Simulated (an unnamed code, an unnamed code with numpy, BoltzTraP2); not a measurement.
# Strain and the band edges of KF (Carobbiite)

Aim: how do the band edges of KF (Carobbiite) move and split under small strains? The cell was relaxed beforehand at this level; its volume lies 4.4 % over that of the starting entry.

Method: DFT PBE, scalar-relativistic, plane waves, PAW, in the unnamed code.

Most raw output is cut from this account.

## 1. The structure

It takes space group Fm-3m (No. 225, cubic). The conventional cell has a = 5.419 Å, b = 5.419 Å, c = 5.419 Å, α = 90.00°, β = 90.00°, γ = 90.00°. K has 6 F at 2.71 Å nearest. Nearest to F lie 6 K at 2.71 Å. Farther neighbours and most contacts between anions are not listed.

## 2. Tighter thresholds

The runs that follow take small differences, which need a base closer to rest than an ordinary relaxation gives.

Input file input.yaml:

```yaml
crystal:
  lattice:
    - [0.0, 2.709366429, 2.709366429]
    - [2.709366429, 0.0, 2.709366429]
    - [2.709366429, 2.709366429, 0.0]
  atoms:
    - { symbol: K, position: [0.0, 0.0, 0.0] }
    - { symbol: F, position: [0.5, 0.5, 0.5] }
kpoints:
  mp_grid: { grid: [8, 8, 8] }
hamiltonian:
  xc: pbe
scf:
  occupations: { method: fixed }
output:
  forces: true
  stress: true
  eigenvalues: true
relax:
  adjacent_minimum: "off"
  f_tol: 0.001
  max_steps: 60
  cell: { stress_tol: 0.01 }
```

The run is started by

```console
$ dft run input.yaml --threads 2 --pin off --max-ram 5120MiB --backend cpu --events-out ev --progress --plain --runs-dir out
```

Wall time 1.6 s (2 threads of Intel Xeon 6975P-C (Granite Rapids), shared host); peak memory 0.35 GiB; 2.8 s of CPU time.

Little changed from the start: no atom moved by 0.005 Å and no cell edge by 0.1 %.

This step gave:

```yaml
free_energy: -2348.8030 eV
pressure: 0.001587 GPa
energy_per_atom: -1174.4015 eV
volume_per_atom: 19.91 Å³
vbm_k: 0, 0, 0
cbm_k: 0, 0, 0
gap_on_the_ground_state_mesh: 5.961 eV
direct_gap_on_the_ground_state_mesh: 5.961 eV
```

## 3. Effective masses

The curvature is taken from levels at small steps around each extremum, in 13 directions and at two step lengths.

Input file input.yaml:

```yaml
crystal:
  lattice:
    - [0.0, 2.7103778045, 2.7103778045]
    - [2.7103778045, 0.0, 2.7103778045]
    - [2.7103778045, 2.7103778045, 0.0]
  atoms:
    - { symbol: K, position: [0.0, 0.0, 0.0] }
    - { symbol: F, position: [0.5, 0.5, 0.5] }
kpoints:
  mp_grid: { grid: [8, 8, 8] }
hamiltonian:
  xc: pbe
scf:
  occupations: { method: gaussian, width: 0.01 }
  n_extra_bands: 8
output:
  eigenvalues: true
  eigenstates:
    kpoints:
      - [0.0, 0.0, 0.0]
      - [0.0, 0.00345096, 0.00345096]
      - [0.00345096, 0.0, 0.00345096]
      - [0.00345096, 0.00345096, 0.0]
      - [0.002440197, 0.002440197, 0.004880395]
      - [-0.002440197, 0.002440197, 0.0]
      - [0.002440197, 0.004880395, 0.002440197]
      - [-0.002440197, 0.0, 0.002440197]
      [... 98 more points cut here ...]
checkpoint:
  read: start.run
  write: ck
  compress: false
  write_wavefunctions: false
  write_every: 100000
```

Elapsed: 1.2 s, on 2 threads; peak memory 0.34 GiB; 2.2 s of CPU time.

Numbers from this step:

* gap: 5.961 eV
* least direct gap at the extrema: 5.961 eV

Principal masses from central differences at 0.008 and 0.03 1/Å; none where several bands meet, where no mass tensor could be fitted or where the gap at the point is too small for a parabola. Band extrema:

```
      band  point  k1  k2  k3  valleys in the zone  degeneracy  E - E_VBM (eV)  direct gap there (eV)  m1 (m_e)  m2 (m_e)  m3 (m_e)  DOS mass of one valley (m_e)  conductivity mass (m_e)  non-parabolicity (1/eV)
conduction      Γ   0   0   0                    1           1           5.961                  5.961      0.55      0.55      0.55                          0.55                     0.55                        -
   valence      Γ   0   0   0                    1           3               0                  5.961         -         -         -                             -                        -                        -
```

The refined gap is 5.961 eV, within a few meV of the value on the ground-state mesh. The valence top is threefold here, which spin–orbit coupling would split.

## 4. Strained cell: uniform, +0.5 %

Uniform scaling of the cell gives the volume potentials and the stiffness against it.

The cell differs from the one that the last finished run ended in (a 3.833 → 3.852 Å, b 3.833 → 3.852 Å, c 3.833 → 3.852 Å).

Input file input.yaml:

```yaml
crystal:
  lattice:
    - [0.0, 2.7239296935, 2.7239296935]
    - [2.7239296935, 0.0, 2.7239296935]
    - [2.7239296935, 2.7239296935, 0.0]
  atoms:
    - { symbol: K, position: [0.0, 0.0, 0.0] }
    - { symbol: F, position: [0.5, 0.5, 0.5] }
kpoints:
  mp_grid: { grid: [6, 6, 6] }
hamiltonian:
  xc: pbe
scf:
  occupations: { method: gaussian, width: 0.01 }
  n_extra_bands: 8
output:
  forces: true
  stress: true
  eigenvalues: true
  eigenstates: { kpoints: [[0.0, 0.0, 0.0], [0.0, 0.0, 0.0]] }
  write_potential: true
  volumetric_format: npy
```

Wall time 0.61 s (2 threads); peak memory 0.43 GiB; 0.98 s of CPU time.

From the run's Fermi level; bands 1 to 8 are filled. Levels at the listed points:

```
k1  k2  k3  band 6 (eV)  band 7 (eV)  band 8 (eV)  band 9 (eV)  band 10 (eV)  band 11 (eV)
 0   0   0       -2.943       -2.943       -2.943        2.943         7.565         7.565
 0   0   0       -2.943       -2.943       -2.943        2.943         7.565         7.565
```

The pressure is -0.42 GPa.

The run ends at a pressure of -0.42 GPa.

## 5. Strained cell: uniform, -0.5 %

The same strain reversed: the difference of the two runs gives the linear term.

The cell differs from the one that the last finished run ended in (a 3.852 → 3.814 Å, b 3.852 → 3.814 Å, c 3.852 → 3.814 Å).

input.yaml, the sections that differ from step 4:

```yaml
crystal:
  lattice:
    - [0.0, 2.6968259155, 2.6968259155]
    - [2.6968259155, 0.0, 2.6968259155]
    - [2.6968259155, 2.6968259155, 0.0]
  atoms:
    - { symbol: K, position: [0.0, 0.0, 0.0] }
    - { symbol: F, position: [0.5, 0.5, 0.5] }
# kpoints, hamiltonian, scf, output: as in step 4
```

It took 0.65 s on 2 threads; peak memory 0.43 GiB; 1.1 s of CPU time.

From the run's Fermi level; bands 1 to 8 are filled. Levels at the listed points:

```
k1  k2  k3  band 6 (eV)  band 7 (eV)  band 8 (eV)  band 9 (eV)  band 10 (eV)  band 11 (eV)
 0   0   0       -3.019       -3.019       -3.019        3.018         7.578         7.578
 0   0   0       -3.019       -3.019       -3.019        3.018         7.578         7.578
```

The pressure is 0.45 GPa.

The run ends at a pressure of 0.45 GPa.

## 6. Strained cell: along z, +0.5 %

A stretch along z lowers the symmetry: it can split degenerate edges and shift valleys on the z axis against those on x and y.

The cell differs from the one that the last finished run ended in (a 3.814 → 3.843 Å, b 3.814 → 3.843 Å, c 3.814 → 3.833 Å).

input.yaml, the sections that differ from step 5:

```yaml
crystal:
  lattice:
    - [0.0, 2.7103778045, 2.7239296935]
    - [2.7103778045, 0.0, 2.7239296935]
    - [2.7103778045, 2.7103778045, 0.0]
  atoms:
    - { symbol: K, position: [0.0, 0.0, 0.0] }
    - { symbol: F, position: [0.5, 0.5, 0.5] }
# kpoints, hamiltonian, scf, output: as in step 5
```

It took 0.85 s on 2 threads; peak memory 0.43 GiB; 1.5 s of CPU time.

From the run's Fermi level; bands 1 to 8 are filled. Levels at the listed points:

```
k1  k2  k3  band 6 (eV)  band 7 (eV)  band 8 (eV)  band 9 (eV)  band 10 (eV)  band 11 (eV)
 0   0   0       -2.973       -2.967       -2.967        2.967         7.551         7.578
 0   0   0       -2.973       -2.967       -2.967        2.967         7.551         7.578
```

At this level the gap is 5.93 eV on the k-mesh of the self-consistent run, which can miss the band edges.

## 7. Strained cell: along z, -0.5 %

The cell differs from the one that the last finished run ended in (a 3.843 → 3.823 Å, b 3.843 → 3.823 Å, γ 59.8 → 60.2°).

Changes to input.yaml since step 6:

```diff
@@ -2,4 +2,4 @@
   lattice:
-    - [0.0, 2.7103778045, 2.7239296935]
-    - [2.7103778045, 0.0, 2.7239296935]
+    - [0.0, 2.7103778045, 2.6968259155]
+    - [2.7103778045, 0.0, 2.6968259155]
     - [2.7103778045, 2.7103778045, 0.0]
```

Run time: 0.8 s. Hardware: 2 threads; peak memory 0.43 GiB.

From the run's Fermi level; bands 1 to 8 are filled. Levels at the listed points:

```
k1  k2  k3  band 6 (eV)  band 7 (eV)  band 8 (eV)  band 9 (eV)  band 10 (eV)  band 11 (eV)
 0   0   0       -2.997       -2.997       -2.991        2.991         7.563         7.563
 0   0   0       -2.997       -2.997       -2.991        2.991         7.563         7.563
```

The run ends at a pressure of 0.15 GPa.

## 8. Strained cell: shear along [111], +0.5 %

A shear along [111] gives the trigonal potential and C44.

The cell differs from the one that the last finished run ended in (a 3.823 → 3.852 Å, b 3.823 → 3.852 Å, c 3.833 → 3.852 Å, α 59.9 → 59.3°, β 59.9 → 59.3°, γ 60.2 → 59.3°).

input.yaml, the sections that differ from step 7:

```yaml
crystal:
  lattice:
    - [0.027103778, 2.7239296935, 2.7239296935]
    - [2.7239296935, 0.027103778, 2.7239296935]
    - [2.7239296935, 2.7239296935, 0.027103778]
  atoms:
    - { symbol: K, position: [0.0, 0.0, 0.0] }
    - { symbol: F, position: [0.5, 0.5, 0.5] }
# kpoints, hamiltonian, scf, output: as in step 7
```

It took 0.75 s on 2 threads; peak memory 0.43 GiB.

From the run's Fermi level; bands 1 to 8 are filled. Levels at the listed points:

```
k1  k2  k3  band 6 (eV)  band 7 (eV)  band 8 (eV)  band 9 (eV)  band 10 (eV)  band 11 (eV)
 0   0   0       -2.993       -2.978       -2.978        2.978         7.476         7.615
 0   0   0       -2.993       -2.978       -2.978        2.978         7.476         7.615
```

The run ends at a pressure of 0.00 GPa.

## 9. Strained cell: shear along [111], -0.5 %

The cell differs from the one that the last finished run ended in (a 3.852 → 3.814 Å, b 3.852 → 3.814 Å, c 3.852 → 3.814 Å, α 59.3 → 60.7°, β 59.3 → 60.7°, γ 59.3 → 60.7°).

input.yaml, the sections that differ from step 8:

```yaml
crystal:
  lattice:
    - [-0.027103778, 2.6968259155, 2.6968259155]
    - [2.6968259155, -0.027103778, 2.6968259155]
    - [2.6968259155, 2.6968259155, -0.027103778]
  atoms:
    - { symbol: K, position: [0.0, 0.0, 0.0] }
    - { symbol: F, position: [0.5, 0.5, 0.5] }
# kpoints, hamiltonian, scf, output: as in step 8
```

Wall time 0.71 s (2 threads); peak memory 0.43 GiB; 1.2 s of CPU time.

From the run's Fermi level; bands 1 to 8 are filled. Levels at the listed points:

```
k1  k2  k3  band 6 (eV)  band 7 (eV)  band 8 (eV)  band 9 (eV)  band 10 (eV)  band 11 (eV)
 0   0   0        -2.99        -2.99       -2.975        2.975         7.518         7.518
 0   0   0        -2.99        -2.99       -2.975        2.975         7.518         7.518
```

The run ends at a pressure of 0.00 GPa.

## 10. Deformation potentials

Levels of different cells share no zero. Differences between bands need none; single edges are taken against the potential at the nuclei and a deep semicore band.

This step: DFT PBE, scalar-relativistic, plane waves, PAW (unnamed code with numpy post-processing).

This step gave:

```yaml
bulk_modulus: 29 GPa
conduction_volume_potential: -1.73 eV, from the deepest semicore band
valence_volume_potential: 3.298 eV, from the deepest semicore band
c11: 58.7 GPa
c12: 14.1 GPa
c44: 13.7 GPa
shear_deformation_potential_b: -0.392 eV (Bir-Pikus, valence band at Γ)
shear_deformation_potential_d: -0.569 eV (Bir-Pikus, valence band at Γ)
volume_deformation_potential_of_the_gap: -5.029 eV, dE_gap/dlnV
pressure_coefficient_of_the_gap: 173.4 meV/GPa
```

Central differences at +-0.005; hydro per unit volume strain; trig: xy = yz = xz; mean over a degenerate set; potential at the nuclei: smooth potential under a Gaussian of 0.2 Å, mean over atoms; neither reference gives absolute potentials. Deformation, by row:

```
strain        band  point  kx (Å⁻¹)  ky (Å⁻¹)  kz (Å⁻¹)  dE/d(strain), from the electrostatic potential at the nuclei (eV)  the same from the deepest semicore band (eV)  lowest branch less the mean (eV)  highest branch less the mean (eV)
 hydro  conduction      Γ         0         0         0                                                              -3.11                                         -1.73                                 -                                  -
 hydro     valence      Γ         0         0         0                                                              1.918                                         3.298                                 0                                  0
    zz  conduction      Γ         0         0         0                                                             -3.114                                        -1.726                                 -                                  -
    zz     valence      Γ         0         0         0                                                              1.921                                         3.309                            -0.785                              0.392
  trig  conduction      Γ         0         0         0                                                             -0.003                                        -0.001                                 -                                  -
  trig     valence      Γ         0         0         0                                                              -0.02                                        -0.018                            -1.971                              0.985
```

One per cent more volume, by uniform scaling, moves the gap of 5.96 eV by -50 meV.

## 11. What came out

* bulk modulus: 29 GPa
* conduction volume potential: -1.73 eV, from the deepest semicore band
* valence volume potential: 3.298 eV, from the deepest semicore band
* C11: 58.7 GPa
* C12: 14.1 GPa
* C44: 13.7 GPa
* shear deformation potential b: -0.392 eV (Bir-Pikus, valence band at Γ)
* shear deformation potential d: -0.569 eV (Bir-Pikus, valence band at Γ)
* volume deformation potential of the gap: -5.029 eV, dE_gap/dlnV
* pressure coefficient of the gap: 173.4 meV/GPa

In words: The gap changes by -5.03 eV per unit of uniform volume strain, and by 173 meV per GPa of hydrostatic pressure. Uniform shrinking of the cell opens the gap. Differences between bands need no reference. Shifts of a single edge depend on the reference, and neither one used here is absolute. Without spin–orbit coupling the valence top is threefold; the coupling would split off one band and change the heavy-hole masses. Heavy hole masses rest on level differences of a few meV, which the changing plane-wave count disturbs at this cutoff; they can be off by a quarter.

[Launcher and loader lines and one remark on files are left out of these logs.]

[Logs are printed without paths, hosts, clocks, repeated set-up lines and the standing remarks that a program may print on its own settings, such as how far it seeks lower states.]

[Hosts, paths, dates, database ids (printed as entryN), source tags and the programs' standing remarks are cut or masked in the printed files.]
